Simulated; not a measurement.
## LiF with a Li vacancy: spectral function in the small cell's zone

Wanted: the spectral function A(k,E) of LiF with a Li vacancy along the parent's path.

Program: an electronic-structure code. Level of theory: DFT, r2SCAN, plane-wave PAW, default files, scalar-relativistic. Results are calculated unless marked as measured.

## Step 1: The host crystal

It takes space group Fm-3m (No. 225, cubic). The conventional cell has a = 4.028 Å, b = 4.028 Å, c = 4.028 Å, α = 90.00°, β = 90.00°, γ = 90.00°. Nearest to F lie 6 Li at 2.01 Å. Nearest to Li lie 6 F at 2.01 Å. Farther neighbours and most contacts between anions are not listed.

## Step 2: The host crystal

The perfect host is the reference for the supercell.

The input, input.yaml:

```yaml
crystal:
  lattice:
    - [0.0, 2.014, 2.014]
    - [2.014, 0.0, 2.014]
    - [2.014, 2.014, 0.0]
  atoms:
    - { symbol: F, position: [0.5, 0.5, 0.5] }
    - { symbol: Li, position: [0.0, 0.0, 0.0] }
kpoints:
  mp_grid: { grid: [10, 10, 10] }
scf:
  occupations: { method: fermi_dirac, width: 0.02 }
  n_extra_bands: 4
hamiltonian:
  xc: r2scan
  pseudopotentials: { kind: paw }
output:
  forces: true
  stress: true
```

Command:

```bash
$ dft run input.yaml --threads 8 --pin off --max-ram 12288MiB --backend cpu --events-out ev --progress --plain --runs-dir out
```

Numbers of over 12 decimals in the logs are rounded to 6 here.

What it wrote:

```text
scf.n_extra_bands = 4 over 5 filled bands (N_el = 10.0): the run solves 9 bands
Engine: dft, aarch64-unknown-linux-gnu
Pseudopotentials: kind: paw
Pseudopotential: F, paw, valence charge 7, recommended cutoff 500 eV (meta_gga), F.paw
Pseudopotential: Li, paw, valence charge 3, recommended cutoff 500 eV (meta_gga), Li.paw
Functional definition: r2SCAN
  parameter k0 = 0.174
  parameter k1 = 0.065
  parameter a1 = 4.9479
  exchange = r2scan_x(k0 = k0, k1 = k1, a1 = a1)
  correlation = r2scan_c
Crystal: 2 atoms, lattice volume = 16.338 Å³
Basis set: ecut = 500 eV, 411 PW (Γ), exchange–correlation on 96×96×96 points (64 copies of the dense FFT grid, shifted against one another)
Bands: 9, of which v1, the nominal top of the filled ones, is band 5 counted from 1 (4 counted from 0)
Symmetry: 48 space group operations
Space group: Fm-3m (ITA 225), of the structure as read, at distance tolerance 2.5e-5 Å
k-points: 47 of 1000
Non-local potential: F, projectors of the file, l = 0: 2, l = 1: 2, l = 2: 1
Non-local potential: Li, projectors of the file, l = 0: 3, l = 1: 2, l = 2: 1
PAW form: soft (Blöchl's): semilocal exchange-correlation on the pseudo side does not see the compensation charge
PAW frozen core: F, regenerated for the run's functional (the file was generated under x = pbe(κ = 0.804, μ = 0.219515), c = pbe(β = 0.066725))
PAW one-centre angular grid: F, 302 points (default); XC on 160 Gauss nodes
PAW one-centre angular grid: Li, 302 points (default); XC on 327 of its mesh's 2665 points in the sphere
Initial density: superposition of atomic densities (neutral atoms: chi_scale 0, normalization atom), corrected by the library's trained network
Initial wavefunctions: pseudopotential atomic-orbital guess
Functional: x = r2scan, c = r2scan; τ floored in thin density (d = 2e-4 eV/Å³)
SCF iter   1: F=—  HF=-1018.286095 eV  |F-HF|=—  |Δ(HF+E_count)|=         —  Δρ=7.53e-3  dr2=8.28e-3  dr2_τ=3.28e-2  ethr=1.77e-3  ⟨swp⟩=5.9  Hψ=2714  notcnv=0
preconditioner: auto → none  [insulator: Δε(μ)=10.226 eV  Ē_g=24.531 eV  σ=0.020 eV  W_gap=1.00  n_scr=0 (ndim 8)  ℏωp=26.0 eV  f_vac=0.000  D(μ)=0.00/eV (n_scr^D=0)  ε∞_Penn≈2.1]
SCF iter   2: F=—  HF=-1018.328949 eV  |F-HF|=—  |Δ(HF+E_count)|=   4.29e-2  Δρ=4.43e-3  dr2=7.86e-4  dr2_τ=2.92e-4  ethr=8.28e-5  ⟨swp⟩=3.0  Hψ=1353  notcnv=0
SCF iter   3: F=—  HF=-1018.328879 eV  |F-HF|=—  |Δ(HF+E_count)|=   7.07e-5  Δρ=1.49e-3  dr2=1.68e-4  dr2_τ=2.86e-5  ethr=7.86e-6  ⟨swp⟩=2.4  Hψ=757  notcnv=0
SCF iter   4: F=—  HF=-1018.328847 eV  |F-HF|=—  |Δ(HF+E_count)|=   3.13e-5  Δρ=6.06e-4  dr2=2.59e-5  dr2_τ=4.12e-6  ethr=1.68e-6  ⟨swp⟩=1.0  Hψ=423  notcnv=0
SCF iter   5: F=—  HF=-1018.328842 eV  |F-HF|=—  |Δ(HF+E_count)|=   4.81e-6  Δρ=1.26e-4  dr2=9.09e-7  dr2_τ=1.90e-7  ethr=2.59e-7  ⟨swp⟩=1.0  Hψ=423  notcnv=0
SCF iter   6: F=-1018.328842 eV  HF=-1018.328842 eV  |F-HF|=1.61e-8  |Δ(HF+E_count)|=   2.57e-8  Δρ=1.65e-5  dr2=1.11e-8  dr2_τ=3.92e-9  ethr=1.00e-9  ⟨swp⟩=3.6  Hψ=1121  notcnv=0
SCF 1 converged in 6 iterations: F = -1018.328842 eV  dr2 = 1.11e-8
  greatest PAW one-centre occupation: 0.999 electrons in one spin orbital (limit 2), on the Li atom at site 1 (counted from 0), in its partial waves of l = 0
SCF converged after 6 iterations
Free energy (F): -1018.328842 eV
Harris-Foulkes:  -1018.328842 eV  (|F-HF|=1.61e-8)
Internal energy: -1018.328842 eV  (E = F + TS)
E sigma→0 (E₀):  -1018.328842 eV
Fermi energy:    5.426697 eV
--- Per-component energies (eV) ---
  E_band       = -128.341308
  E_kinetic    = 232.165374
  E_local      = -642.723113  (includes V_loc(G=0)·N_el)
  E_nonlocal   = 39.630691
  E_hartree    = 225.860855
  E_xc         = -91.060769
  E_vxc        = -133.244452  (∫ρ·V_xc dr)
  E_paw        = -225.041836  (= ΣΔE_a)
  E_vpaw       = -85.590894  (= ΣTr[D̂ρ^β])
  E_aug_tail   = 0.001033  (compensation charges beyond the density's cutoff)
  E_vtau       = 9.697680  (kinetic-family band-sum trace: ∫τ·v_τ [+ j·A + Jᵃ·Aᵃ] dr)
  E_ewald      = -557.129686
  E_core_change = -0.031392  (= ΣΔE_core)
  E_smearing   = -0.000000  (= −TS)
  E_closure    = -0.000000  (closes the sum)
  Σ components = -1018.328842   (vs F -1018.328842, Δ=0.00e0)
--- Forces (eV/Å), atoms counted from 1 ---
  atom   1  F      0.00000000    -0.00000000     0.00000000
  atom   2  Li    -0.00000000     0.00000000    -0.00000000
  max |Σ_I F_I| component: 4.80e-29 eV/Å
--- Stress (GPa, compression-positive) ---
       -2.061811      -0.000000       0.000000
        0.000000      -2.061811      -0.000000
        0.000000      -0.000000      -2.061811
  P = ⅓ Tr σ = -2.0618 GPa (-20.618 kbar)
```

Elapsed: 0.7 s, on 8 threads of Arm Neoverse N1, shared host; peak memory 0.32 GiB.

Reading the cycles: dr2 is the Hartree energy of the density residual (eV), the measure of convergence; HF is the Harris–Foulkes estimate of the energy, which meets the free energy F at convergence.

Numbers from this step:

| Item | Value |
| --- | --- |
| free energy | -1018.3288 eV |
| Fermi energy | 5.427 eV |
| gap by band count | 10.06 eV |
| symmetry operations | 48 |
| pressure | -2.062 GPa |

At -2.1 GPa the cell is away from the equilibrium volume of this level: left free, it would shrink.

## Step 3: Relaxation

System of this step: Li11F12. The cell holds 23 atoms: 12 F and 11 Li. Cell: a = 5.696 Å, b = 5.696 Å, c = 6.369 Å, α = 77.1°, β = 77.1°, γ = 90.0°. It derives from LiF. How the cell was made: vacancy; removed: Li. Nearest the centre at fractional (0.000, 0.500, 0.000): F7 at 2.01 Å, F6 at 2.01 Å, F11 at 2.01 Å, F2 at 2.01 Å, F8 at 2.01 Å, F5 at 2.01 Å, Li22 at 2.85 Å, Li13 at 2.85 Å.

Atoms near a foreign or missing neighbour move off the ideal sites, so they are relaxed first.

The input, input.yaml:

```yaml
crystal:
  lattice:
    - [-4.028, 0.0, 4.028]
    - [-4.028, 0.0, -4.028]
    - [-2.014, -6.042, 0.0]
  atoms:
    - { symbol: F, position: [0.4166666667, 0.4166666667, 0.3333333333] }
    - { symbol: F, position: [0.25, 0.25, 0.0], spin: 0.3 }
    - { symbol: F, position: [0.0833333333, 0.0833333333, 0.6666666667] }
    - { symbol: F, position: [0.4166666667, 0.9166666667, 0.3333333333] }
    - { symbol: F, position: [0.25, 0.75, 0.0], spin: 0.3 }
    - { symbol: F, position: [0.0833333333, 0.5833333333, 0.6666666667], spin: 0.3 }
    - { symbol: F, position: [0.9166666667, 0.4166666667, 0.3333333333], spin: 0.3 }
    - { symbol: F, position: [0.75, 0.25, 0.0], spin: 0.3 }
    - { symbol: F, position: [0.5833333333, 0.0833333333, 0.6666666667] }
    - { symbol: F, position: [0.9166666667, 0.9166666667, 0.3333333333] }
    - { symbol: F, position: [0.75, 0.75, 0.0], spin: 0.3 }
    - { symbol: F, position: [0.5833333333, 0.5833333333, 0.6666666667] }
    - { symbol: Li, position: [0.3333333333, 0.8333333333, 0.6666666667], spin: 0.3 }
    - { symbol: Li, position: [0.1666666667, 0.6666666667, 0.3333333333], spin: 0.3 }
    - { symbol: Li, position: [0.3333333333, 0.3333333333, 0.6666666667], spin: 0.3 }
    - { symbol: Li, position: [0.1666666667, 0.1666666667, 0.3333333333], spin: 0.3 }
    - { symbol: Li, position: [0.0, 0.0, 0.0], spin: 0.3 }
    - { symbol: Li, position: [0.8333333333, 0.8333333333, 0.6666666667], spin: 0.3 }
    - { symbol: Li, position: [0.6666666667, 0.6666666667, 0.3333333333], spin: 0.3 }
    - { symbol: Li, position: [0.5, 0.5, 0.0], spin: 0.3 }
    - { symbol: Li, position: [0.8333333333, 0.3333333333, 0.6666666667], spin: 0.3 }
    - { symbol: Li, position: [0.6666666667, 0.1666666667, 0.3333333333], spin: 0.3 }
    - { symbol: Li, position: [0.5, 0.0, 0.0] }
magnetization:
  spin_polarized: true
kpoints:
  mp_grid: { grid: [4, 4, 4] }
scf:
  occupations: { method: fermi_dirac, width: 0.02 }
  n_extra_bands: 17
hamiltonian:
  xc: r2scan
  pseudopotentials: { kind: paw }
output:
  forces: true
relax:
  f_tol: 0.04
  max_steps: 40
```

What it wrote:

```text
Warning: the band count 76 (scf.n_extra_bands) hosts the net moment |M| = 4.8000 μB (N_el = 117) but caps the reachable moment at 2·n_bands − N_el = 35.0000 μB, below the 84 bands that the automatic rule leaves for it — a moment growing past the seed, or the majority channel's smearing tail, pins there with fewer empty majority states than that count leaves; raise or omit scf.n_extra_bands unless the cap is intended
[...]
Crystal: 23 atoms, lattice volume = 196.060 Å³
Basis set: ecut = 500 eV, 5015 PW (Γ), exchange–correlation on 180×180×192 points (64 copies of the dense FFT grid, shifted against one another)
Bands: 76, of which v1, the nominal top of the filled ones, is band 59 counted from 1 (58 counted from 0)
Symmetry: 4 space group operations
[...]
k-points: 24 of 64
[...]
Starting moments: Σ|m| = 4.8 μB on 16 of 23 sites
[...]
SCF iter   1: F=—  HF=-12004.129660 eV  |F-HF|=—  |Δ(HF+E_count)|=         —  Δρ=5.97e-2 (↑2.29e-2 ↓5.97e-2)  dr2=5.08e0  dr2_τ=8.11e-2  dr2_m=2.02e0  M=1.000 μB ∫|m|=1.198 μB  β_m=0.30  ethr=3.10e-3  ⟨swp⟩=7.5  Hψ=15114  notcnv=0  defer=103
[...]
spin=Collinear: Kerker preconditioning applied to the charge; magnetization (m = ρ↑ − ρ↓) channel mixes plain (no charge-response kernel on spin).
SCF iter   2: F=—  HF=-12006.204393 eV  |F-HF|=—  |Δ(HF+E_count)|=    2.07e0  Δρ=4.31e-2 (↑1.54e-2 ↓4.31e-2)  dr2=3.14e0  dr2_τ=3.54e-2  dr2_m=9.80e-1  M=1.000 μB ∫|m|=1.177 μB  β_m=0.30  ethr=3.10e-3  ⟨swp⟩=2.0  Hψ=4565  notcnv=0  defer=478  κ⁻¹=1.0e0(r=1)
[...]
SCF iter   8: F=—  HF=-12007.246677 eV  |F-HF|=—  |Δ(HF+E_count)|=   2.57e-2  Δρ=3.97e-3 (↑2.86e-3 ↓3.97e-3)  dr2=1.02e-2  dr2_τ=5.68e-4  dr2_m=1.87e-2  M=1.000 μB ∫|m|=1.072 μB  β_m=1.20  ethr=1.47e-5  ⟨swp⟩=2.6  Hψ=7011  notcnv=0  defer=479
[...]
spin-set hold released at iteration 8 (site moments contracting): the magnetisation degrees of freedom join the quasi-Newton model from the next iteration; the mixer history was flushed
SCF iter   9: F=—  HF=-12007.249011 eV  |F-HF|=—  |Δ(HF+E_count)|=   2.33e-3  Δρ=1.14e-3 (↑1.14e-3 ↓1.10e-3)  dr2=7.07e-3  dr2_τ=5.75e-5  dr2_m=5.81e-4  M=1.000 μB ∫|m|=1.081 μB  β_m=1.20  ethr=8.69e-6  ⟨swp⟩=2.2  Hψ=6087  notcnv=0  defer=479  κ⁻¹=1.0e0(r=1)
[...]
SCF iter  19: F=-12007.264402 eV  HF=-12007.264389 eV  |F-HF|=1.33e-5  |Δ(HF+E_count)|=   2.95e-5  Δρ=2.17e-5 (↑2.07e-5 ↓2.17e-5)  dr2=2.89e-6  dr2_τ=4.84e-8  dr2_m=2.38e-8  M=1.000 μB ∫|m|=1.085 μB  ethr=1.03e-8  ⟨swp⟩=2.1  Hψ=6666  notcnv=0
SCF 1 converged in 19 iterations: F = -12007.264402 eV  dr2 = 2.89e-6
[...]
relax step   1: F+E_penalty+E_count = -12007.26440221 eV  Δ(F+E_penalty+E_count) = +0.000e0 eV  max|allowed force component| = 5.959e-1 eV/Å  Δτ_max = 0.0000 Å  (19 SCF iters, dr2 threshold 4.00e-5 eV, accepted)
[...]
Starting moments: Σ|m| = 4.8 μB on 16 of 23 sites; this step starts from the density that it was given
[...]
iter 1 solved again at ethr=4.02e-4 eV; its pass at ethr=3.10e-3 eV (dr2=4.70e-1 eV) is discarded
[...]
SCF iter  14: F=-12007.424212 eV  HF=-12007.424212 eV  |F-HF|=2.57e-7  |Δ(HF+E_count)|=   1.96e-6  Δρ=1.66e-5 (↑1.39e-5 ↓1.66e-5)  dr2=2.09e-6  dr2_τ=2.92e-8  dr2_m=2.93e-8  M=1.000 μB ∫|m|=1.086 μB  ethr=7.28e-9  ⟨swp⟩=3.0  Hψ=8155  notcnv=0
SCF 2 converged in 14 iterations: F = -12007.424212 eV  dr2 = 2.09e-6
relax step   2: F+E_penalty+E_count = -12007.42421191 eV  Δ(F+E_penalty+E_count) = -1.598e-1 eV  max|allowed force component| = 2.502e-1 eV/Å  Δτ_max = 0.0724 Å  (14 SCF iters, dr2 threshold 2.22e-5 eV, accepted)
SCF iter   1: F=—  HF=-12007.342614 eV  |F-HF|=—  |Δ(HF+E_count)|=         —  Δρ=8.94e-3 (↑1.76e-3 ↓8.94e-3)  dr2=1.61e-1  dr2_τ=1.36e-1  dr2_m=3.36e-2  M=0.999 μB ∫|m|=1.111 μB  β_m=1.20  ethr=1.82e-3  ⟨swp⟩=4.8  Hψ=7931  notcnv=0  defer=489
[...]
SCF iter  15: F=-12007.467776 eV  HF=-12007.467776 eV  |F-HF|=1.79e-7  |Δ(HF+E_count)|=   2.35e-7  Δρ=1.32e-5 (↑1.19e-5 ↓1.32e-5)  dr2=1.14e-6  dr2_τ=1.38e-8  dr2_m=1.18e-8  M=1.000 μB ∫|m|=1.085 μB  ethr=1.74e-9  ⟨swp⟩=2.3  Hψ=6694  notcnv=0
SCF 3 converged in 15 iterations: F = -12007.467776 eV  dr2 = 1.14e-6
relax step   3: F+E_penalty+E_count = -12007.46777625 eV  Δ(F+E_penalty+E_count) = -4.356e-2 eV  max|allowed force component| = 5.861e-2 eV/Å  Δτ_max = 0.0375 Å  (15 SCF iters, dr2 threshold 3.91e-6 eV, accepted)
[...]
relax step   4: F+E_penalty+E_count = -12007.47145381 eV  Δ(F+E_penalty+E_count) = -3.678e-3 eV  max|allowed force component| = 5.648e-2 eV/Å  Δτ_max = 0.0261 Å  (19 SCF iters, accepted)
SCF iter   1: F=—  HF=-12007.464742 eV  |F-HF|=—  |Δ(HF+E_count)|=         —  Δρ=3.26e-3 (↑5.88e-4 ↓3.26e-3)  dr2=2.36e-2  dr2_τ=1.66e-2  dr2_m=4.59e-3  M=1.000 μB ∫|m|=1.090 μB  β_m=1.20  ethr=2.02e-4  ⟨swp⟩=4.0  Hψ=6992  notcnv=0  defer=494
[...]
SCF iter  18: F=-12007.473936 eV  HF=-12007.473936 eV  |F-HF|=1.08e-9  |Δ(HF+E_count)|=   2.09e-9  Δρ=6.09e-7 (↑5.26e-7 ↓6.09e-7)  dr2=4.33e-9  dr2_τ=4.09e-11  dr2_m=6.17e-11  M=1.000 μB ∫|m|=1.085 μB  ethr=1.52e-11  ⟨swp⟩=2.0  Hψ=6664  notcnv=0
SCF 5 converged in 18 iterations: F = -12007.473936 eV  dr2 = 4.33e-9
relax step   5: F+E_penalty+E_count = -12007.47393642 eV  Δ(F+E_penalty+E_count) = -2.483e-3 eV  max|allowed force component| = 6.751e-3 eV/Å  Δτ_max = 0.0132 Å  (18 SCF iters, accepted)
[...]
SCF iter   2: F=-12007.473936 eV  HF=-12007.473936 eV  |F-HF|=1.30e-9  |Δ(HF+E_count)|=  1.40e-10  Δρ=4.74e-7 (↑4.21e-7 ↓4.74e-7)  dr2=3.75e-9  dr2_τ=1.67e-11  dr2_m=2.22e-11  M=1.000 μB ∫|m|=1.085 μB  ethr=3.70e-12  ⟨swp⟩=2.0  Hψ=6011  notcnv=0
SCF 6 converged in 2 iterations: F = -12007.473936 eV  dr2 = 3.75e-9
SCF converged after 2 iterations
Stability not checked: this state was not tested for a lower state beside it, because the mixer in use, unlike msr1, does not test its closes by its own steps (another_mixer; see scf.mixing.algorithm and scf.lower_state_search)
Magnetization: 1.0000 μB (59.0000 up, 58.0000 down)
Absolute magnetization: 1.0852 μB (∫|ρ↑−ρ↓|, with the PAW one-centre terms)
[...]
Per-site moments (μB) at R_I (Å): [(0.031280, 0.825098), (0.127328, 0.796866), (0.031280, 0.825098), (0.048470, 0.831518), (0.123665, 0.795931), (0.129410, 0.813236), (0.129410, 0.813236), (0.123665, 0.795931), (0.048470, 0.831518), (0.031280, 0.825098), (0.127328, 0.796866), (0.031280, 0.825098), (-0.000683332, 0.819881), (-0.000720704, 0.805148), (-0.00077232, 0.818369), (-0.00077232, 0.818369), (-0.000970177, 0.825098), (-0.00077232, 0.818369), (-0.00077232, 0.818369), (-0.000970177, 0.825098), (-0.000720704, 0.805148), (-0.000683332, 0.819881), (-0.000398416, 0.795931)]
Free energy (F): -12007.473936 eV
[...]
Internal energy: -12007.456993 eV  (E = F + TS)
E sigma→0 (E₀):  -12007.465465 eV
Entropy (-TS):   -0.016943 eV (-0.737 meV/atom)
Fermi energy:    -0.028420 eV
[...]
--- Forces (eV/Å), atoms counted from 1 ---
  atom   1  F     -0.00068674     0.00006440     0.00139428
  atom   2  F      0.00000000     0.00000000     0.00574616
  atom   3  F      0.00068674    -0.00006440     0.00139428
  atom   4  F     -0.00342434     0.00341117     0.00000000
  atom   5  F     -0.00541785     0.00277304     0.00000000
  atom   6  F     -0.00674973     0.00177963     0.00000000
  atom   7  F      0.00674973    -0.00177963     0.00000000
  atom   8  F      0.00541785    -0.00277304     0.00000000
  atom   9  F      0.00342434    -0.00341117     0.00000000
  atom  10  F     -0.00068674     0.00006440    -0.00139428
  atom  11  F      0.00000000     0.00000000    -0.00574616
  atom  12  F      0.00068674    -0.00006440    -0.00139428
  atom  13  Li     0.00319695     0.00196841     0.00000000
  atom  14  Li     0.00215571    -0.00393697     0.00000000
  atom  15  Li    -0.00079222    -0.00000153    -0.00076345
  atom  16  Li     0.00079222     0.00000153    -0.00076345
  atom  17  Li     0.00000000     0.00000000     0.00000000
  atom  18  Li    -0.00079222    -0.00000153     0.00076345
  atom  19  Li     0.00079222     0.00000153     0.00076345
  atom  20  Li     0.00000000     0.00000000     0.00000000
  atom  21  Li    -0.00215571     0.00393697     0.00000000
  atom  22  Li    -0.00319695    -0.00196841     0.00000000
  atom  23  Li     0.00000000     0.00000000     0.00000000
  max |Σ_I F_I| component: 1.30e-18 eV/Å
--- Relaxed structure (5 steps of the walk, 5 accepted, 0 SCFs on fresh bases) ---
  F+E_penalty+E_count = -12007.47393642 eV   max|allowed force component| = 6.751e-3 eV/Å
  atoms:
    - { symbol: F, position: [0.417799, 0.417123, 0.331055] }
    - { symbol: F, position: [0.260204, 0.239796, 0] }
    - { symbol: F, position: [0.082877, 0.082201, 0.668945] }
    - { symbol: F, position: [0.415932, 0.915932, 0.335551] }
    - { symbol: F, position: [0.261109, 0.761109, -0.00246491] }
    - { symbol: F, position: [0.086002, 0.586002, 0.649548] }
    - { symbol: F, position: [0.913998, 0.413998, 0.350452] }
    - { symbol: F, position: [0.738891, 0.238891, 0.00246491] }
    - { symbol: F, position: [0.584068, 0.084068, 0.664449] }
    - { symbol: F, position: [0.917123, 0.917799, 0.331055] }
    - { symbol: F, position: [0.739796, 0.760204, 0] }
    - { symbol: F, position: [0.582201, 0.582877, 0.668945] }
    - { symbol: Li, position: [0.328691, 0.828691, 0.669143] }
    - { symbol: Li, position: [0.165275, 0.665275, 0.319947] }
    - { symbol: Li, position: [0.327643, 0.336252, 0.671809] }
    - { symbol: Li, position: [0.163748, 0.172357, 0.328191] }
    - { symbol: Li, position: [0, 0, 0] }
    - { symbol: Li, position: [0.836252, 0.827643, 0.671809] }
    - { symbol: Li, position: [0.672357, 0.663748, 0.328191] }
    - { symbol: Li, position: [0.5, 0.5, 0] }
    - { symbol: Li, position: [0.834725, 0.334725, 0.680053] }
    - { symbol: Li, position: [0.671309, 0.171309, 0.330857] }
    - { symbol: Li, position: [0.5, 0.0, 0] }
```

Elapsed: 2.9 min, on 8 threads; peak memory 1.9 GiB; 22 min of CPU time.

Relaxation path:

```
step  energy less that of the first step (eV)  largest force component (eV/Å)
   1                                   0.0000                          0.5959
   2                                  -0.1598                          0.2502
   3                                  -0.2034                          0.0586
   4                                  -0.2071                          0.0565
   5                                  -0.2095                          0.0068
```

The run keeps the 4 symmetry operations that it works with, so distortions that break them were not tested.

The atoms that moved most (Å):

```csv
atom,dx,dy,dz,length
F7,-0.013,-0.103,0.000,0.104
F6,0.013,0.103,0.000,0.104
Li21,-0.038,-0.081,0.000,0.089
Li14,0.038,0.081,0.000,0.089
F5,-0.085,0.015,0.000,0.086
F8,0.085,-0.015,0.000,0.086
F11,0.000,0.000,-0.082,0.082
F2,0.000,0.000,0.082,0.082
```

This step gave:

```yaml
free_energy: -12007.4739 eV
energy_at_zero_smearing: -12007.4655 eV
smearing_term_ts: 0.01694 eV
fermi_energy: -0.02842 eV
magnetization: 1.0000 μB
absolute_magnetization: 1.085 μB
symmetry_operations: 4
```

The relaxation ends 9.1 meV an atom lower, with a largest force component of 0.0068 eV/Å.

(Part 1 of 3 ends here.)

[Logs are printed without paths, hosts, clocks, repeated set-up lines and the standing remarks that a program may print on its own settings, such as how far it seeks lower states.]

[Hosts, paths, dates, database ids (printed as entryN), source tags and the programs' standing remarks are cut or masked in the printed files.]

[Maps of the electrostatic potential energy from the program leave out the sawtooth potential of an applied field or a dipole correction, so their vacuum need not be flat; work functions include it.]
